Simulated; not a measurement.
# GaN (F-43m): Cl_N, q = +1, part 3 of 3

One charge state (+1) of a substitutional impurity in GaN (F-43m), run in a cell of 54 host atoms with 1 N taken out and 1 Cl put in.

Plane-wave PAW DFT, r2SCAN and PBEsol; relaxation and single points of a defect supercell at fixed charge in a uniform background.

So far: The starting structure; Geometry, r2SCAN; Single point.

## 3. Single point (continued)

Level of this step: plane-wave PAW DFT, r2SCAN; single point of a charged defect supercell on the structure relaxed with r2SCAN; PAW set soft_1.

Electrostatic potential energy in the ac plane at fractional y = 0.417, through the centre, with atoms of N and Cl within 0.45 Å of it. With pseudopotentials it is smooth inside the atoms' cores, unlike the true potential.

Ten even steps from '_' (-38 eV) to '@' (14 eV), each cell a mean:
```
%%##@@@@@@@@##%%@@%%##@@@@@@@@####@@%%##@@@@@@@@####@@
####%%@@@@@@@@########%%@@@@@@@@########%%@@@@@@@@####
####%%@@@@@@@@@@%%##%%%%@@@@@@@@@@%%####%%@@@@@@@@@@%%
%%##%%@@@@@@@@@@@@%%##%%@@@@@@@@@@@@%%##%%@@@@@@@@@@@@
++::--##@@@@@@@@@@**::::**@@@@@@@@@@**::--##@@@@@@@@@@
++____..##%%%%%%%%**..__..##@@@@@@@@**____..##@@@@@@@@
%%==____++%%######%%==____==%%######%%==____++%%######
##%%**++##%%########%%##++**%%####%%##%%**++**%%####%%
%%##@@@@@@@@%%######%%@@@@@@@@####@@%%##@@@@@@@@##%%@@
####%%@@@@@@@@%%%%%%%%@@@@@@@@@@########%%@@@@@@@@####
##%%@@@@@@@@@@@@%%%%%%@@@@@@@@@@@@%%##%%%%@@@@@@@@@@%%
%%##%%@@@@@@@@@@%%++++**%%@@@@@@@@@@%%##%%@@@@@@@@@@@@
++::--##@@@@@@@@##::....==%%@@@@@@@@**::::**@@@@@@@@@@
++____..##@@@@@@%%--..__..==%%@@@@@@**..__..##@@@@@@@@
%%==____++%%%%%%%%**::____::##%%%%%%%%==____==%%######
##%%**++##%%######%%**--::--##%%%%####%%**++**%%####%%
%%##@@@@@@%%########%%%%####%%%%%%######%%@@@@@@####@@
####%%@@@@@@########%%@@@@@@@@@@%%########%%@@@@%%####
####%%@@@@@@@@%%####%%@@@@@@@@@@@@@@######%%@@@@@@@@%%
%%##%%@@@@@@@@@@%%%%%%@@@@@@@@@@@@@@%%%%%%@@@@@@@@@@@@
**::--##@@@@@@@@@@**::--##@@@@@@@@@@**::--##@@@@@@@@@@
**____..##@@@@@@@@**____..##@@@@@@@@**____..##@@@@@@@@
%%==____++%%######%%==____==%%%%##%%%%==____==%%######
##%%**++**%%####%%##%%**==**%%########%%**==**%%####%%
```
Columns run along a (9.5 Å; values clipped at the 3rd and 97th percentile), rows up along c (9.5 Å). Atoms in or near the plane, at fractional coordinates: N at (0.08, 0.08), N at (0.08, 0.42), N at (0.08, 0.75), N at (0.42, 0.08), Cl at (0.42, 0.42), N at (0.42, 0.75), N at (0.75, 0.08), N at (0.75, 0.42), N at (0.75, 0.75).

## 4. Single point on the relaxed structure, PBEsol

PBEsol on the same structure is run to see how far the result rests on the functional, though not on the errors that semilocal functionals share.

Contents of qp1_M1.pbesol/input.yaml:

```yaml
crystal:
  checkpoint: "../qp1_M1.relax.run"
  host: checkpoint
total_charge: 1
basis:
  ecutwfc: 420
  xc_grid: 2
hamiltonian:
  xc: pbesol
  pseudopotentials: { kind: paw, paw: { folder: soft_1 }, xc_functional: pbe }
kpoints:
  mp_grid: { grid: [2, 2, 2], shift: [0.5, 0.5, 0.5] }
magnetization:
  spin_polarized: true
  initial_magnetization: 1
  spin_locking: { lock_magnetization: hard }
scf:
  occupations: { method: fermi_dirac, width: 0.01 }
  max_iter: 100
output:
  forces: true
  eigenvalues: true
  charged_corrections:
    epsilon: 6.0
    static_epsilon: 10.56
    defect_position: [0.416667, 0.416667, 0.416667]
checkpoint:
  write: "../qp1_M1.pbesol.run"
  compress: false
  write_wavefunctions: false
  write_every: 100000
```

The run is started by

```
> dft run input.yaml --threads 4 --pin off --max-ram 15073MiB --backend cpu --events-out ev --progress --plain --runs-dir out
```

Numbers of over 12 decimals in the logs are rounded to 6 here.

The log of the run:

```text
[...]
Crystal: 54 atoms, lattice volume = 614.353 Å³
Basis set: ecut = 420 eV, 12039 PW (Γ), exchange–correlation on 128×128×128 points (8 copies of the dense FFT grid, shifted against one another)
Bands: 298, of which v1, the nominal top of the filled ones, is band 244 counted from 1 (243 counted from 0)
Symmetry: 1 space group operations
[...]
k-points: 4 of 8 (time reversal used)
[...]
Starting moments: Σ|m| = 1 μB on 54 of 54 sites
[...]
SCF iter   1: F=—  HF=-112028.851704 eV  |F-HF|=—  |Δ(HF+E_count)|=         —  Δρ=5.77e-2 (↑5.56e-2 ↓5.77e-2)  dr2=7.57e1  dr2_m=2.79e-2  M=1.000 μB ∫|m|=1.026 μB  β_m=0.30  ethr=3.10e-3  ⟨swp⟩=6.0  Hψ=7630  notcnv=0  defer=44
[...]
atom   2  N     -0.00192498     0.00251758    -0.00071700
  [... 7 atoms left out ...]
  atom  10  N      0.03970124     0.00060106    -0.00223668
  [... 1 atom left out ...]
  atom  12  N      0.00211491    -0.04578312    -0.00018323
  [... 9 atoms left out ...]
  atom  22  N     -0.00148371     0.03693093    -0.00121904
  [... 1 atom left out ...]
  atom  24  N     -0.04867475     0.00438436    -0.00123208
  [... 2 atoms left out ...]
  atom  27  Ga     0.01160925     0.01149981     0.01214763
  atom  28  Cl     0.00136985     0.00035205     0.00289207
  atom  29  Ga    -0.00477113    -0.00687216     0.00524664
  atom  30  N     -0.00015251     0.00227755     0.04904992
  [... 2 atoms left out ...]
  atom  33  Ga    -0.01385796     0.01003501    -0.00403282
  [... 11 atoms left out ...]
  atom  45  Ga     0.00729079    -0.00173045    -0.00690287
  [... 9 atoms left out ...]
  max |Σ_I F_I| component: 8.55e-7 eV/Å
[...]
E_corr1          = +0.407697  (monopole, q²α_M/2εL)
[...]
--- Band table (eV; the first three rows and the last of 8) ---
[...]
[... further k-points left out ...]
[key lines of the parts left out:]
SCF converged after 12 iterations
Magnetization: 1.0000 μB (244.0000 up, 243.0000 down)
Free energy (F): -112006.735767 eV
Fermi energy:    12.483567 (↑ 12.987795, ↓ 10.897860) eV
```

It took 2 min on 4 threads of Intel Xeon Platinum 8259CL at 2.50GHz (Skylake/Cascade Lake), shared host; peak memory 3.8 GiB.

Under PBEsol at a 2×2×2 shifted mesh the largest force component on this structure is 0.05 eV/Å.

The atoms' spheres hold 0.39 of the 1 μB, none over 0.03 μB.

From the caveats of place-levels on the r2SCAN run of this state at a 2×2×2 shifted mesh, each cut to its opening words:

- charge +1 (1 μB): it parts from the run at its places by a charge that spreads by about 2.7 Å along one vector (1.3 Å or more is wide), by its potential at epsilon 6, taken for [...]
- charge +1 (1 μB): a band-filling correction moves a carrier to the host's band edge, which changes its energy by -0.569 eV
- charge +1 (1 μB): its alignment with the host at atomic sites is doubtful: the mean over the far sites moves by -0.1813 eV from their farther parts to their nearer, more than [...]
- charge +1 (1 μB): flagged: stability check not made

## 5. Results

| Item | Value |
| --- | --- |
| charge | +1 |
| total moment | 1.00 μB, locked in the input |
| energy gained in the first finished relaxation of this state as set up | 7.24 eV, from the randomly displaced start |
| largest displacement from the ideal sites (r2SCAN) | 0.40 Å |
| neighbours of Cl28 (r2SCAN) | Ga 2.35, Ga 2.35, Ga 2.35, Ga 2.35, N 3.20, N 3.20, N 3.20, N 3.20, N 3.20, N 3.20, N 3.20, N 3.20, N 3.20, N 3.21 Å |
| move of Cl28 off its site | 0.00 Å |
| states at the filling edge | highest filled above lowest empty |

What this shows: At charge +1 the cell relaxes by 7.24 eV from its start (a figure that depends in part on that start) in its first finished relaxation; after the last one (r2SCAN) atoms stand up to 0.40 Å from the ideal sites. place-levels (r2SCAN) holds charge +1 at 1 μB, and puts (+2/+1) at 2.25 eV (with band filling) and (+1/0) at 3.03 eV (with band filling) (no change of the lowest state) above the valence top, with a gap of 2.17 eV. The energy fell by 7.240 eV from the randomly displaced start; against the sites as typed, Ga27 ends farthest off, by 0.40 Å, once the mean shift is taken out. Against a neutral run at the same places, place-levels reads the difference in charge as wide (2.65 Å where it is widest against the cell, wide from 1.35 Å); the carrier so read can be that of either run. Under r2SCAN at a 2×2×2 shifted mesh, the highest filled level lies above the lowest empty one, over k-points or spin channels, which fixed occupations don't describe. Under r2SCAN at a 2×2×2 shifted mesh, the place-levels run that reads this state adds a band-filling term of -0.57 eV, which it does where it finds carriers beyond a band edge of the host. Under r2SCAN the spin or a carrier reads as spread out; as far as it is, those hyperfine couplings shrink as the cell grows and aren't those of a centre alone. Under PBEsol at a 2×2×2 shifted mesh, the place-levels run that reads this state adds a band-filling term of -0.59 eV, which it does where it finds carriers beyond a band edge of the host. Keep in mind: r2SCAN makes the gap too small and tends to spread out bound carriers.

[Logs are printed without paths, hosts, clocks, repeated set-up lines and the standing remarks that a program may print on its own settings, such as how far it seeks lower states.]

[Hosts, paths, dates, database ids (printed as entryN), source tags and the programs' standing remarks are cut or masked in the printed files.]

[A defect's name tells the site on which it was built; relaxed atoms can leave that site.]

[For some hosts the program warned that the k-mesh of the response run may be too coarse for force constants and the static dielectric constant; such warnings are not shown here.]
